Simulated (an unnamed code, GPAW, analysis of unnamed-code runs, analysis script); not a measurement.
## H_Br in LiBr (Fm-3m): levels and formation energies (GPAW)

At which Fermi levels does H_Br in LiBr (Fm-3m) change its charge? Model: a cell of 54 host atoms with 1 Br taken out and 1 H put in.

Program: GPAW 26.7.0. Level of theory: GPAW plane-wave PAW DFT, PBEsol. Results are calculated unless marked as measured.

## Step 1: Starting point

The cell holds 54 atoms: 27 Li, 26 Br and 1 H. Cell: a = 11.481 Å, b = 11.481 Å, c = 11.481 Å, α = 60.0°, β = 60.0°, γ = 60.0°. It derives from LiBr (space group Fm-3m). Nearest the centre at fractional (0.500, 0.500, 0.500): H28 at 0.00 Å, Li29 at 2.71 Å, Li35 at 2.71 Å, Li51 at 2.71 Å, Li47 at 2.71 Å, Li45 at 2.71 Å, Li33 at 2.71 Å, Br30 at 3.83 Å.

Coordinates:

```xyz
54
Lattice="0.0000 8.1180 8.1180 8.1180 0.0000 8.1180 8.1180 8.1180 0.0000" Properties=species:S:1:pos:R:3 pbc="T T T"
Li    0.0000    0.0000    0.0000
Br    2.7060    2.7060    2.7060
Li    2.7060    2.7060    0.0000
Br    5.4120    5.4120    2.7060
Li    5.4120    5.4120    0.0000
Br    8.1180    8.1180    2.7060
Li    2.7060    0.0000    2.7060
Br    5.4120    2.7060    5.4120
Li    5.4120    2.7060    2.7060
Br    8.1180    5.4120    5.4120
Li    8.1180    5.4120    2.7060
Br   10.8239    8.1180    5.4120
Li    5.4120    0.0000    5.4120
Br    8.1180    2.7060    8.1180
Li    8.1180    2.7060    5.4120
Br   10.8239    5.4120    8.1180
Li   10.8239    5.4120    5.4120
Br   13.5299    8.1180    8.1180
Li    0.0000    2.7060    2.7060
Br    2.7060    5.4120    5.4120
Li    2.7060    5.4120    2.7060
Br    5.4120    8.1180    5.4120
Li    5.4120    8.1180    2.7060
Br    8.1180   10.8239    5.4120
Li    2.7060    2.7060    5.4120
Br    5.4120    5.4120    8.1180
Li    5.4120    5.4120    5.4120
H     8.1180    8.1180    8.1180
Li    8.1180    8.1180    5.4120
Br   10.8239   10.8239    8.1180
Li    5.4120    2.7060    8.1180
Br    8.1180    5.4120   10.8239
Li    8.1180    5.4120    8.1180
Br   10.8239    8.1180   10.8239
Li   10.8239    8.1180    8.1180
Br   13.5299   10.8239   10.8239
Li    0.0000    5.4120    5.4120
Br    2.7060    8.1180    8.1180
Li    2.7060    8.1180    5.4120
Br    5.4120   10.8239    8.1180
Li    5.4120   10.8239    5.4120
Br    8.1180   13.5299    8.1180
Li    2.7060    5.4120    8.1180
Br    5.4120    8.1180   10.8239
Li    5.4120    8.1180    8.1180
Br    8.1180   10.8239   10.8239
Li    8.1180   10.8239    8.1180
Br   10.8239   13.5299   10.8239
Li    5.4120    5.4120   10.8239
Br    8.1180    8.1180   13.5299
Li    8.1180    8.1180   10.8239
Br   10.8239   10.8239   13.5299
Li   10.8239   10.8239   10.8239
Br   13.5299   13.5299   13.5299
```

Screening for the image-charge correction: ε∞ = 3.56, ε0 = 12.63, computed on the host (DFPT, PBEsol (unnamed code)).

The cell's shortest repeat is 11.5 Å.

## Step 2: GPAW: the charge states

Each charge needs its own total energy at its own relaxed structure. GPAW starts from the structures that the unnamed code relaxed in the same cell. A uniform background keeps charged cells neutral.

Method: GPAW plane-wave PAW DFT, PBEsol. One state in full; the table below says how the others differ.

Input file run.py:

```python
import numpy as np
from ase.io import read, write
from ase.parallel import parprint, world
from gpaw import GPAW, PW
from gpaw import setup_paths
from ase.optimize import BFGS

setup_paths.insert(0, '.')
atoms = read('POSCAR')
magmoms = np.zeros(len(atoms))
magmoms[[27, 50, 46, 34, 28]] = 1 / 5
atoms.set_initial_magnetic_moments(magmoms)
calc = GPAW(mode=PW(550),
            xc='PBEsol',
            kpts=[[0.25, 0.25, 0.25]],
            charge=-1,
            occupations={'name': 'fermi-dirac', 'width': 0.001, 'fixmagmom': True},
            nbands=114,
            convergence={'density': 1e-05, 'forces': 0.001},
            maxiter=150,
            symmetry='off',
            txt='gpaw.txt')
atoms.calc = calc
opt = BFGS(atoms, trajectory='relax.traj', logfile='-')
done = opt.run(fmax=0.02, steps=80)
parprint('Converged:', done)
energy = atoms.get_potential_energy()
forces = atoms.get_forces()
parprint(f'Energy: {energy:.6f} eV, largest force {np.linalg.norm(forces, axis=1).max():.4f} eV/A')
calc.write('gs.gpw')
write('final.xyz', atoms)
parprint('Moments:', atoms.get_magnetic_moments().round(3))
for s in range(calc.get_number_of_spins()):
    parprint('Levels (eV), spin', s, calc.get_eigenvalues(kpt=0, spin=s)[-16:].round(3))
field = calc.get_electrostatic_potential()
if world.rank == 0:
    np.save('potential.npy', field)
field = calc.get_pseudo_density()
if world.rank == 0:
    np.save('density.npy', field)
field = calc.get_pseudo_density(spin=0) - calc.get_pseudo_density(spin=1)
if world.rank == 0:
    np.save('spin.npy', field)
```

Input file POSCAR:

```
Li Br Li Br Li Br Li Br Li Br Li Br Li Br Li Br Li Br Li Br Li Br Li Br Li Br Li H  Li Br Li Br Li Br Li Br Li Br Li Br Li Br Li Br Li Br Li Br Li Br Li Br Li Br
 1.0000000000000000
     0.0000000000000000    8.1179540481299082    8.1179540481299082
     8.1179540481299082    0.0000000000000000    8.1179540481299082
     8.1179540481299082    8.1179540481299082    0.0000000000000000
 Li  Br  Li  Br  Li  Br  Li  Br  Li  Br  Li  Br  Li  Br  Li  Br  Li  Br  Li  Br  Li  Br  Li  Br  Li  Br  Li  H   Li  Br  Li  Br  Li  Br  Li  Br  Li  Br  Li  Br  Li  Br  Li  Br  Li  Br  Li  Br  Li  Br  Li  Br  Li  Br 
   1   1   1   1   1   1   1   1   1   1   1   1   1   1   1   1   1   1   1   1   1   1   1   1   1   1   1   1   1   1   1   1   1   1   1   1   1   1   1   1   1   1   1   1   1   1   1   1   1   1   1   1   1   1
Direct
  0.0021499590327339  0.0018381999729522  0.0010164814385880
  0.1672884463425435  0.1671191769349367  0.1663438230985732
[... 9 atom lines left out ...]
  0.1714046064725808  0.5009000873286509  0.8284627743806667
[... 3 atom lines left out ...]
  0.1715453939673285  0.8292341365543305  0.5001165601104842
[... 7 atom lines left out ...]
  0.5007189425008020  0.1707383546105605  0.8297824771933748
[... 3 atom lines left out ...]
  0.4514913781534966  0.4658479388074323  0.4584374154145923
  0.3604025803943730  0.3659222595859570  0.6250502445558460
[... 2 atom lines left out ...]
  0.5007825874363967  0.8298429898482920  0.1704759440800437
  0.3571582006334775  0.6304755153152678  0.3591310137967383
[... 1 atom line left out ...]
  0.3521455542695573  0.6582841828111665  0.6577845722659919
[... 8 atom lines left out ...]
  0.8300808631497127  0.5009549168405675  0.1699787647433007
  0.6209583057565374  0.3702954251818516  0.3666687226288393
[... 1 atom line left out ...]
  0.6610784890688622  0.3493837649471997  0.6597121790041327
[... 3 atom lines left out ...]
  0.6607399354488493  0.6599539427742173  0.3492852838909857
[... 2 atom lines left out ...]
  0.8337540342342660  0.8337569496482073  0.8330438150864234
```

Started as:

```sh
$ gpaw-setup -f PBEsol Br H Li
$ OMP_NUM_THREADS=1 mpirun -n 4 gpaw python run.py > stdout
```

The program printed:

```text
[shortened: banners, details of potentials and solvers, and blank lines are left out]
Input parameters:
  mode=PW(ecut=550.0),
  charge=-1,
  convergence={'density': 1e-05, 'forces': 0.001},
  kpts=KPoints(kpts=array([[0.25, 0.25, 0.25]])),
  maxiter=150,
  nbands=114,
  occupations=Occupations(name='fermi-dirac', width=0.001, fixmagmom=True),
  symmetry=Symmetry(point_group=False, time_reversal=False),
  xc=XC(name='PBEsol')
Atoms  # Å, Bohr magnetons
|    | symbol |         x |         y |         z |    initial magnetic moments |
|  0 |     Li |  0.023174 |  0.025705 |  0.032376 | ( 0.0000,  0.0000,  0.0000) |
[...]
Unit cell  # Å
| periodic |        x |        y |        z |   lengths |    angles |
|      yes | 0.000000 | 8.117954 | 8.117954 | 11.480521 | 60.000000 |
|      yes | 8.117954 | 0.000000 | 8.117954 | 11.480521 | 60.000000 |
|      yes | 8.117954 | 8.117954 | 0.000000 | 11.480521 | 60.000000 |
Number of symmetries: 1
|   | kind |            matrix            |
| 0 |  E   |  1, 0, 0,  0, 1, 0,  0, 0, 1 |
BZ-sampling:
  Number of BZ points: 1
  Number of IBZ points: 1
K-points  # in reciprocal-cell coordinates
|   |                                coordinates |     weight |
| 0 | (  0.25000000,   0.25000000,   0.25000000) | 1.00000000 |
Plane wave coefficients: 31344
Cutoff: 550.0 eV
Spin-components: 2 (collinear spins)
Bands:           114
Projectors:      268
Spin-degeneracy: 1
Datatype:        complex128
Density:
  Valence electrons: 210.0
  Components: 2
  Grid points: [63 63 63]
  Charge: -1.0  # |e|
Potential:
  Grid points: [63 63 63]
species:
  Li:
    valence: 1
[...]
Trust region scale: 1.0
  Backstep threshold: 4.0
  History deletion threshold: 6.0
  Fourier metric: weight=20.0, sigma=0.015
occupation numbers:
  Fixed magnetic moment: 1.000
  Fermi-Dirac:
    width: 0.0010  # eV
poisson solver:
  ecut: 4400.0  # eV
  uniform background charge: -1.0  # electrons
xc functional:
Initialization done in: 13.851 s
convergence criteria:
maximum number of iterations: 150
SCF iterations
|iter     | |      energy | eigst |  dens |force |  magmom |
|iter:   1| | -179.368760 | -1.01 |       |      |  +0.9313|
|iter:   2| | -179.173956 | -2.56 | -1.31 |      |  +0.9348|
|iter:   3| | -178.351591 | -2.11 | -1.34 |      |  +0.9813|
|iter:   4| | -178.351891 | -3.20 | -1.77 |      |  +0.9919|
[...]
|iter:  10| | -178.363621c| -7.56c| -4.41 |      |  +1.0000|
|iter:  11| | -178.363621c| -8.20c| -4.91 |      |  +1.0000|
|iter:  12| | -178.363621c| -8.76c| -5.27c|      |  +1.0000|
|iter:  13| | -178.363621c| -9.26c| -5.73c|-3.95c|  +1.0000|
Converged in 13 steps
[...]
Energy contributions relative to reference atoms: (reference = -1847679.483643)
Energy contributions:
  Kinetic:         283.299952
  Coulomb:        -270.415793
  Zero:             -0.253071
  External:          0.000000
  Xc:             -190.994709
  Entropy:          -0.000000
[...]
Free energy:    -178.363621
  Extrapolated:   -178.363621
[...]
Total magnetic moment: (0.000000, 0.000000, 1.000000)
Local magnetic moments
|        x |        y |         z |
| 0.000000 | 0.000000 |  0.000058 |  # Li   0
[...]
Fermi levels: 5.724, 4.759
[...]
| band index |      eig [eV] | occ [0-1] |      eig [eV] | occ [0-1] |
|          0 |       -12.630 |     1.000 |       -12.626 |     1.000 |
[...]
Gap: 0.719 eV
[...]
Forces  # eV/Ang
|        x |        y |        z |
|  0.00024 |  0.00032 |  0.00077 |  # Li   0
[key lines of the parts left out:]
dipole moment: (-44.920567, -35.966889, -63.354136)  # |e|*Ang
```

Elapsed: 4.1 min, on 4 MPI ranks of Arm Neoverse N1, shared host; peak memory 2.6 GiB.

The runs, on 4 MPI ranks of Arm Neoverse N1, shared host:

| charge | moment held (μB) | k-points | occupations | outcome | force calls | largest force component (eV/Å) | time |
| --- | --- | --- | --- | --- | --- | --- | --- |
| −1 | 1 | one point at (¼, ¼, ¼) | 0.001 eV wide | converged | 1 | 0.011 | 4.1 min |
| 0 | no spin | one point at (¼, ¼, ¼) | 0.001 eV wide | converged | 1 | 0.0069 | 1.9 min |
| 0 | no spin | 2×2×2 shifted by half a step | 0.001 eV wide | converged | 1 | 0.018 | 15 min |
| +1 | 1 | one point at (¼, ¼, ¼) | 0.001 eV wide | converged | 3 | 0.017 | 7.8 min |
| −1 | 1 | 2×2×2 shifted by half a step | 0.001 eV wide | converged | 1 | 0.067 | 33 min |
| +1 | 1 | 2×2×2 shifted by half a step | 0.001 eV wide | converged | 1 | 0.019 | 29 min |

## Step 3: Corrections and levels

A charged cell interacts with its periodic copies and the background. The energy of a point charge, screened by the host's static dielectric constant, removes the leading part. The potential at far atoms (Gaussian weight of 0.7 Å), less the host's and less the model's, gives a shift, which enters times the charge.

The host is the defect-free supercell at the same k-points; band edges come from the unit cell, dense mesh. Chemical potentials: Br (solid Br2 (Cmce)), H (H2 molecule) and Li (bcc), in the same program.

GPAW, by state, in eV:

| charge | moment (μB) | energy over the host, electrons at the valence top | point-charge term | shift at far sites | its spread | correction |
| --- | --- | --- | --- | --- | --- | --- |
| −1 | 1 | 6.209 | 0.161 | -0.197 | 0.033 | 0.358 |
| 0 | 0 | 1.403 | 0.000 | -0.187 | 0.024 | 0.000 |
| +1 | 1 | 0.821 | 0.161 | -0.177 | 0.033 | -0.016 |

Potentials at atomic sites for charge −1, some of the atoms:

| atom | distance from the model charge, at the starting site (Å) | potential less the host's (eV) | point-charge model (eV) |
| --- | --- | --- | --- |
| Li45 | 2.139 | 0.434 | 0.221 |
| Li35 | 2.568 | 0.122 | 0.136 |
| Br12 | 3.772 | -0.194 | 0.013 |
| Br32 | 3.785 | -0.189 | 0.012 |
| Br30 | 3.884 | -0.215 | 0.006 |
| Br34 | 3.891 | -0.224 | 0.006 |
| Li27 | 4.614 | -0.245 | -0.027 |
| Li9 | 4.655 | -0.279 | -0.028 |
| Li49 | 4.664 | -0.292 | -0.028 |
| Br18 | 5.398 | -0.176 | -0.054 |
| Br6 | 5.416 | -0.104 | -0.054 |
| Li23 | 6.018 | -0.241 | -0.051 |
| Li11 | 6.036 | -0.240 | -0.051 |
| Li19 | 6.043 | -0.248 | -0.051 |
| Li3 | 6.047 | -0.246 | -0.051 |
| Br52 | 6.608 | -0.274 | -0.054 |
| Br20 | 6.620 | -0.250 | -0.054 |
| Br54 | 6.626 | -0.299 | -0.054 |

Levels between the charges obtained, the lowest state of each, in eV from the valence top:

| level | corrected | uncorrected |
| --- | --- | --- |
| (+1/0) | 0.598 | 0.581 |
| (0/−1) | 5.164 | 4.806 |

Limit set by the element alone; other compounds of these elements are not counted. Chemical potentials from the elements' reference states: Br 0.00 eV, Li -3.14 eV, H 0.00 eV. Formation energies (Br-rich), with the Fermi level at the valence top and at the conduction bottom (gap 4.98 eV):

| charge | at valence top (eV) | at conduction bottom (eV) | correction included (eV) |
| --- | --- | --- | --- |
| +1 | 2.36 | 7.34 | -0.02 |
| 0 | 2.95 | 2.95 | 0.00 |
| −1 | 8.12 | 3.13 | 0.36 |

```
Fermi level (eV)  lowest formation energy (eV)
            0.00                          2.36
            0.45                          2.81
            0.91                          2.95
            1.36                          2.95
            1.81                          2.95
            2.26                          2.95
            2.72                          2.95
            3.17                          2.95
            3.63                          2.95
            4.08                          2.95
            4.53                          2.95
            4.98                          2.95
```

Limit set by the element alone; other compounds of these elements are not counted. Chemical potentials from the elements' reference states: Li 0.00 eV, Br -3.14 eV, H 0.00 eV. Formation energy by charge state (Li-rich; gap 4.98 eV):

| charge | at valence top (eV) | at conduction bottom (eV) | correction included (eV) |
| --- | --- | --- | --- |
| +1 | -0.78 | 4.20 | -0.02 |
| 0 | -0.19 | -0.19 | 0.00 |
| −1 | 4.98 | -0.01 | 0.36 |

```tsv
Fermi level (eV)	lowest formation energy (eV)
0.00	-0.78
0.45	-0.33
0.91	-0.19
1.36	-0.19
1.81	-0.19
2.26	-0.19
2.72	-0.19
3.17	-0.19
3.63	-0.19
4.08	-0.19
4.53	-0.19
4.98	-0.19
```

## Step 4: What came out

| Property | Result |
| --- | --- |
| gap of the host | 4.98 eV |
| level (plus 1/0) | 0.60 eV above the valence top |
| formation energy at charge plus 1, Fermi level at the valence top, the exchanged atoms from their elements | 2.36 eV |
| formation energy at charge 0, Fermi level at the valence top, the exchanged atoms from their elements | 2.95 eV |

In words: With GPAW, H_Br has (+1/0) at 0.60 eV above the valence top, in a gap of 4.98 eV (charges −1 to +1 were run). The largest correction, 0.358 eV at charge −1, is 0.161 eV from the point charge and 0.197 eV from the shift. Of the steps between neighbouring charges, (0/−1) (5.16 eV) lies outside the gap. Where such a step puts a carrier into a host band, it costs more at these k-points than at the band edge (no band-filling term is applied), and its value means little; where the carrier stays bound, the too small gap or a large relaxation puts the step outside. The largest move off an ideal site is 0.3 Å at charge +1 and 1.2 Å at −1; each charge was relaxed from one start, so a lower structure may have been missed. At some charges H28 ends up to 1.2 Å off the site that it was put on. At the relaxations' single k-point the defect-free supercell missed the unit cell's energy by 0.02 eV an atom, so the energies were taken again on a 2×2×2 mesh, where forces reach 0.07 eV/Å: the structures are not quite minima there. Under Li-rich conditions the lowest formation energy of the charges run is negative for Fermi levels from 0.00 to 4.98 eV. The foreign element is taken from its own standard phase; compounds that it forms with the host's elements would lower its chemical potential, for oxides and fluorides by several eV, and raise these energies as much. The elemental reference is the H2 molecule, taken at 0 K, with no correction of the binding and no zero-point energy. Limits: PBEsol makes the gap too small and tends to spread out bound carriers.

[Logs are printed without paths, hosts, clocks, repeated set-up lines and the standing remarks that a program may print on its own settings, such as how far it seeks lower states.]

[Hosts, paths, dates, database ids (printed as entryN), source tags and the programs' standing remarks are cut or masked in the printed files.]

[Where a table of states has a column of steps, it counts the stored structures, which are thinned; the runs took as many ionic steps or more.]

[For some hosts the program warned that the k-mesh of the response run may be too coarse for force constants and the static dielectric constant; such warnings are not shown here.]
